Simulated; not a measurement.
# Magnetic state of hypothetical GdAl3Ag from several starts

Aim: find out whether hypothetical GdAl3Ag carries moments, and which collinear order costs least.

Method: PBE with U = 7.8 eV on Gd f; plane-wave spin-polarised DFT, collinear, default PAW files, relaxation of atoms and cell.

Most raw output is cut from this account.

## 1. The starting structure

Symmetry: I4mm, No. 107, tetragonal system. The conventional cell has a = 4.291 Å, b = 4.291 Å, c = 10.841 Å, α = 90.00°, β = 90.00°, γ = 90.00°. Nearest to Gd lie 12 Al at 3.19 to 3.56 Å and 4 Ag at 3.38 Å. Al has 1 Ag at 2.47 Å and 4 Al at 2.68 Å and 4 Gd at 3.19 Å nearest. Nearest to Al lie 2 Ag at 2.53 Å and 6 Al at 2.68 to 3.03 Å and 4 Gd at 3.36 to 3.56 Å. Nearest to Ag lie 5 Al at 2.47 to 2.53 Å and 4 Gd at 3.38 Å. invented: CeAl3Au (I4mm) with Gd for Ce, Ag for Au. Farther neighbours are not listed.

## 2. A first, coarse relaxation

Lattice and positions are set free, within the symmetry that the program keeps.

Input file input.yaml:

```yaml
crystal:
  lattice:
    - [-2.14555, 2.14555, 5.42057]
    - [2.14555, -2.14555, 5.42057]
    - [2.14555, 2.14555, -5.42057]
  atoms:
    - { symbol: Gd, position: [0.99125954, 0.99125954, 0.0], spin: 7.0 }
    - { symbol: Al, position: [0.4014362, 0.4014362, 0.0] }
    - { symbol: Al, position: [0.25298716, 0.75298716, 0.5] }
    - { symbol: Al, position: [0.75298716, 0.25298716, 0.5] }
    - { symbol: Ag, position: [0.62932994, 0.62932994, 0.0] }
magnetization:
  spin_polarized: true
kpoints:
  mp_grid: { grid: [8, 8, 8] }
hamiltonian:
  xc: pbe
  hubbard: { sites: [{ species: Gd, l: f, u_eff: 7.8 }] }
scf:
  occupations: { method: fermi_dirac, width: 0.05 }
  lower_state_search: "off"
relax:
  adjacent_minimum: "off"
  f_tol: 0.05
  max_steps: 40
  cell: { stress_tol: 0.5 }
```

Run with:

```
$ dft run input.yaml --threads 2 --pin off --max-ram 5120MiB --backend cpu --events-out ev --progress --plain --runs-dir out
```

Wall time 88 s (2 threads of Arm Neoverse V2, shared host); peak memory 0.68 GiB.

Relaxation path:

| step | energy less that of the first step (eV) | largest force component (eV/Å) | pressure (GPa) | volume (Å³) |
| --- | --- | --- | --- | --- |
| 1 | 0.0000 | 0.3677 | 0.97 | 99.81 |
| 2 | -0.0329 | 0.2002 | 0.31 | 100.42 |
| 3 | -0.0460 | 0.0390 | 0.60 | 99.85 |
| 4 | -0.0465 | 0.0488 | -0.40 | 101.09 |
| 5* | -0.0475 | 0.0494 | -0.39 | 101.09 |

Relaxation steps marked * repeat the geometry before them on a plane-wave basis chosen anew for their cell, so energy and pressure can jump there.

Forces are held to the 8 operations that the run works with; a distortion that breaks them can't arise in this run.

| conventional cell, symmetrised | before | after | change |
| --- | --- | --- | --- |
| a (Å) | 4.291 | 4.228 | -1.5 % |
| b (Å) | 4.291 | 4.228 | -1.5 % |
| c (Å) | 10.841 | 11.311 | +4.3 % |
| volume (Å³/atom) | 19.96 | 20.22 | +1.3 % |

The atoms that moved most (Å, as changes of fractional coordinates times the final cell):

| atom | dx | dy | dz | length |
| --- | --- | --- | --- | --- |
| Ag5 | 0.000 | 0.000 | -0.082 | 0.082 |
| Al4 | 0.000 | 0.000 | 0.036 | 0.036 |
| Al3 | 0.000 | 0.000 | 0.036 | 0.036 |
| Gd1 | 0.000 | 0.000 | 0.015 | 0.015 |

The relaxed structure:

```xyz
5
Lattice="-2.1139 2.1139 5.6555 2.1139 -2.1139 5.6555 2.1139 2.1139 -5.6555" Properties=species:S:1:pos:R:3 pbc="T T T"
Gd    0.0000    0.0000   11.2270
Al    0.0000    0.0000    4.5358
Al    2.1139    0.0000    2.8974
Al    0.0000    2.1139    2.8974
Ag    0.0000    0.0000    7.0365
```

The relaxation ends with a largest force component of 0.049 eV/Å and a pressure of -0.39 GPa.

## 3. Relaxing the structure

This relaxation starts from the cell in which the run before ended, with a plane-wave basis chosen for that cell.

input.yaml, the sections that differ from step 2:

```yaml
crystal:
  lattice:
    - [-2.11387149, 2.11387149, 5.65550922]
    - [2.11387149, -2.11387149, 5.65550922]
    - [2.11387149, 2.11387149, -5.65550922]
  atoms:
    - { symbol: Gd, position: [0.99257638, 0.99257638, 0.0], spin: 7.0 }
    - { symbol: Al, position: [0.40100631, 0.40100631, 0.0] }
    - { symbol: Al, position: [0.25616052, 0.75616052, 0.5] }
    - { symbol: Al, position: [0.75616052, 0.25616052, 0.5] }
    - { symbol: Ag, position: [0.62209627, 0.62209627, 0.0] }
kpoints:
  mp_grid: { grid: [12, 12, 12] }
relax:
  adjacent_minimum: "off"
  f_tol: 0.01
  max_steps: 60
  cell: {}
# magnetization, hamiltonian, scf: as in step 2
```

It took 3.2 min on 2 threads; peak memory 1.2 GiB.

Step by step:

| step | energy less that of the first step (eV) | largest force component (eV/Å) | pressure (GPa) | volume (Å³) |
| --- | --- | --- | --- | --- |
| 1 | 0.0000 | 0.0523 | -0.37 | 101.09 |
| 2 | -0.0010 | 0.0047 | 0.15 | 100.44 |
| 3 | -0.0010 | 0.0035 | 0.01 | 100.61 |
| 4* | -0.0008 | 0.0035 | 0.00 | 100.61 |

Relaxation steps marked * repeat the geometry before them on a plane-wave basis chosen anew for their cell, so energy and pressure can jump there.

The run keeps the 8 symmetry operations that it works with, so distortions that break them were not tested.

| conventional cell, symmetrised | before | after | change |
| --- | --- | --- | --- |
| a (Å) | 4.228 | 4.217 | -0.3 % |
| b (Å) | 4.228 | 4.217 | -0.3 % |
| c (Å) | 11.311 | 11.315 | +0.0 % |
| volume (Å³/atom) | 20.22 | 20.12 | -0.5 % |

The relaxed structure:

```cif
data_structure
_symmetry_space_group_name_H-M 'P 1'
_symmetry_Int_Tables_number 1
_cell_length_a 6.3953
_cell_length_b 6.3953
_cell_length_c 6.3953
_cell_angle_alpha 141.498
_cell_angle_beta 141.498
_cell_angle_gamma 55.586
_cell_volume 100.61
loop_
_atom_site_label
_atom_site_type_symbol
_atom_site_fract_x
_atom_site_fract_y
_atom_site_fract_z
_atom_site_occupancy
Gd1 Gd 0.99214 0.99214 0.00000 1
Al2 Al 0.40151 0.40151 0.00000 1
Al3 Al 0.25614 0.75614 0.50000 1
Al4 Al 0.75614 0.25614 0.50000 1
Ag5 Ag 0.62207 0.62207 0.00000 1
```

The cell shrank by 0.5 % in volume. From the first step to the last the energy fell by 0.001 eV, across changes of basis, and the largest move was 0.006 Å (Al2).

## 4. Order 1, typed as ferro +

The density is converged from the given moments; the state reached depends on that start.

All moments start parallel, the simplest order.

Input file input.yaml:

```yaml
crystal:
  lattice:
    - [-2.10856835, 2.10856835, 5.65752496]
    - [2.10856835, -2.10856835, 5.65752496]
    - [2.10856835, 2.10856835, -5.65752496]
  atoms:
    - { symbol: Gd, position: [0.99213953, 0.99213953, 0.0], spin: 7.0 }
    - { symbol: Al, position: [0.40150925, 0.40150925, 0.0] }
    - { symbol: Al, position: [0.25614228, 0.75614228, 0.5] }
    - { symbol: Al, position: [0.75614228, 0.25614228, 0.5] }
    - { symbol: Ag, position: [0.62206666, 0.62206666, 0.0] }
magnetization:
  spin_polarized: true
kpoints:
  mp_grid: { grid: [12, 12, 12] }
hamiltonian:
  xc: pbe
  hubbard: { sites: [{ species: Gd, l: f, u_eff: 7.8 }] }
scf:
  occupations: { method: fermi_dirac, width: 0.05 }
checkpoint:
  write: ground.run
  compress: false
  write_wavefunctions: false
  write_every: 100000
```

It took 60 s on 2 threads; peak memory 1.1 GiB.

Site moment by atom:

| atom | site moment (μB) |
| --- | --- |
| Gd1 | 7.12 |
| Al2 | -0.02 |
| Al3 | -0.02 |
| Al4 | -0.02 |
| Ag5 | -0.01 |

The run ends ferromagnetic, with moments up to 7.12 μB.

## 5. Order 2, typed as antiferro q=(1/2,1/2,1/2) +−

Wavevectors q are in fractions of the reciprocal vectors of the first cell as typed.

Now an order with opposed moments, at the same cutoff and smearing.

This order needs a doubled cell of 10 atoms.

input.yaml, the sections that differ from step 4:

```yaml
crystal:
  lattice:
    - [-4.2171367, 4.2171367, 11.31504992]
    - [0.0, 0.0, 11.31504992]
    - [0.0, 4.2171367, 0.0]
  atoms:
    - { symbol: Gd, position: [0.0, 0.99213953, 0.0], spin: 7.0 }
    - { symbol: Gd, position: [0.5, 0.99213953, 0.0], spin: -7.0 }
    - { symbol: Al, position: [0.0, 0.40150925, 0.0] }
    - { symbol: Al, position: [0.5, 0.40150925, 0.0] }
    - { symbol: Al, position: [0.5, 0.75614228, 0.5] }
    - { symbol: Al, position: [0.0, 0.75614228, 0.5] }
    - { symbol: Al, position: [0.0, 0.25614228, 0.5] }
    - { symbol: Al, position: [0.5, 0.25614228, 0.5] }
    - { symbol: Ag, position: [0.0, 0.62206666, 0.0] }
    - { symbol: Ag, position: [0.5, 0.62206666, 0.0] }
kpoints:
  mp_grid: { grid: [6, 12, 12] }
# magnetization, hamiltonian, scf, checkpoint: as in step 4
```

It took 89 s on 2 threads; peak memory 2 GiB.

Site moment by atom:

| atom | site moment (μB) |
| --- | --- |
| Gd1 | 7.13 |
| Gd2 | -7.13 |
| Al3 | 0.01 |
| Al4 | -0.01 |
| Al5 | 0.00 |
| Al6 | 0.00 |
| Al7 | 0.00 |
| Al8 | 0.00 |
| Ag9 | 0.00 |
| Ag10 | 0.00 |

The run ends antiferromagnetic, with moments up to 7.13 μB, 0.722 meV an atom below the first run in free energy.

## 6. Order 3, typed as antiferro q=(0,1/2,0) +−

A self-consistent run from these starting moments shows which magnetic state they lead to.

This order needs a doubled cell of 10 atoms.

This run holds the same structure in another cell (a 12.791 → 6.395 Å, b 11.315 → 12.791 Å, c 4.217 → 6.395 Å, α 90.0 → 141.5°, β 70.7 → 141.5°, γ 27.8 → 55.6°).

input.yaml, the sections that differ from step 5:

```yaml
crystal:
  lattice:
    - [-2.10856835, 2.10856835, 5.65752496]
    - [4.2171367, -4.2171367, 11.31504992]
    - [2.10856835, 2.10856835, -5.65752496]
  atoms:
    - { symbol: Gd, position: [0.99213953, 0.496069765, 0.0], spin: 7.0 }
    - { symbol: Gd, position: [0.99213953, 0.996069765, 0.0], spin: -7.0 }
    - { symbol: Al, position: [0.40150925, 0.200754625, 0.0] }
    - { symbol: Al, position: [0.40150925, 0.700754625, 0.0] }
    - { symbol: Al, position: [0.25614228, 0.37807114, 0.5] }
    - { symbol: Al, position: [0.25614228, 0.87807114, 0.5] }
    - { symbol: Al, position: [0.75614228, 0.12807114, 0.5] }
    - { symbol: Al, position: [0.75614228, 0.62807114, 0.5] }
    - { symbol: Ag, position: [0.62206666, 0.31103333, 0.0] }
    - { symbol: Ag, position: [0.62206666, 0.81103333, 0.0] }
kpoints:
  mp_grid: { grid: [12, 6, 12] }
# magnetization, hamiltonian, scf, checkpoint: as in step 5
```

Wall time 3.4 min (2 threads); peak memory 3.8 GiB.

Site moment by atom:

| atom | site moment (μB) |
| --- | --- |
| Gd1 | 7.14 |
| Gd2 | -7.14 |
| Al3 | 0.00 |
| Al4 | 0.00 |
| Al5 | 0.00 |
| Al6 | 0.00 |
| Al7 | 0.00 |
| Al8 | 0.00 |
| Ag9 | 0.00 |
| Ag10 | 0.00 |

The run ends antiferromagnetic, with moments up to 7.14 μB, 0.817 meV an atom below the first run in free energy.

## 7. Run 4 (antiferro q=(0,0,1/2) +−)

This order needs a doubled cell of 10 atoms.

This run holds the same structure in another cell (b 12.791 → 6.395 Å, c 6.395 → 12.791 Å).

input.yaml, the sections that differ from step 6:

```yaml
crystal:
  lattice:
    - [-2.10856835, 2.10856835, 5.65752496]
    - [2.10856835, -2.10856835, 5.65752496]
    - [4.2171367, 4.2171367, -11.31504992]
  atoms:
    - { symbol: Gd, position: [0.99213953, 0.99213953, 0.0], spin: 7.0 }
    - { symbol: Gd, position: [0.99213953, 0.99213953, 0.5], spin: -7.0 }
    - { symbol: Al, position: [0.40150925, 0.40150925, 0.0] }
    - { symbol: Al, position: [0.40150925, 0.40150925, 0.5] }
    - { symbol: Al, position: [0.25614228, 0.75614228, 0.25] }
    - { symbol: Al, position: [0.25614228, 0.75614228, 0.75] }
    - { symbol: Al, position: [0.75614228, 0.25614228, 0.25] }
    - { symbol: Al, position: [0.75614228, 0.25614228, 0.75] }
    - { symbol: Ag, position: [0.62206666, 0.62206666, 0.0] }
    - { symbol: Ag, position: [0.62206666, 0.62206666, 0.5] }
kpoints:
  mp_grid: { grid: [12, 12, 6] }
# magnetization, hamiltonian, scf, checkpoint: as in step 6
```

Elapsed: 2.2 min, on 2 threads; peak memory 2.8 GiB; 4.4 min of CPU time.

The run ends antiferromagnetic, with moments up to 7.14 μB, 1.30 meV an atom below the first run in free energy.

## 8. Energies of the orders

Lowest of the starts tried; no proof of the ground state. Ranking, by row:

| typed order | final state | order kept | energy over the lowest (meV an atom) | energy (meV a magnetic atom) | largest moment (μB) | net moment (μB a cell) | atoms |
| --- | --- | --- | --- | --- | --- | --- | --- |
| antiferro q=(0,0,1/2) +- | antiferromagnetic | yes | 0 | 0 | 7.143 | 0 | 10 |
| antiferro q=(0,1/2,0) +- | antiferromagnetic | yes | 0.479 | 2.393 | 7.135 | 0 | 10 |
| antiferro q=(1/2,1/2,1/2) +- | antiferromagnetic | yes | 0.573 | 2.867 | 7.133 | 0 | 10 |
| ferro + | ferromagnetic | yes | 1.296 | 6.478 | 7.119 | 7.129 | 5 |

## 9. Outcome

- lowest state found: antiferromagnetic (typed antiferro q=(0,0,1/2) +−)
- largest site moment in that state: 7.14 μB
- net moment a cell in that state: 0 μB
- next state: antiferromagnetic, 2.39 meV a magnetic atom higher

In words: Of the runs that finished, the antiferromagnetic state from the start «antiferro q=(0,0,1/2) +−» lies lowest, with moments up to 7.14 μB, 2.4 meV a magnetic atom below the next, another antiferromagnetic state. The moments on Gd change by no more than 1 % between the orders, so they keep their size. Over both relaxations the volume changed by +0.8 %. The shortest Gd–Gd distance went from 4.29 to 4.22 Å.

Caveats: Only free energies at a smearing of 0.05 eV are compared; with states at the Fermi level the differences shift at zero width. Only the starts of this study were tried, which is no proof of the ground state: further patterns and wavevectors are not in the ranking. The 4f shell is half filled, so it carries no orbital moment to first order.

[Logs and program files are shortened in this print: banners, set-up blocks, solver, clock and traceback lines can be left out without a mark of their own.]

[Logs are printed without paths, hosts, clocks, repeated set-up lines and the standing remarks that a program may print on its own settings, such as how far it seeks lower states.]

[Hosts, paths, dates, database ids (printed as entryN), source tags and the programs' standing remarks are cut or masked in the printed files.]

[Where a cell is said to come from a database of computed structures, the database is the Materials Project.]
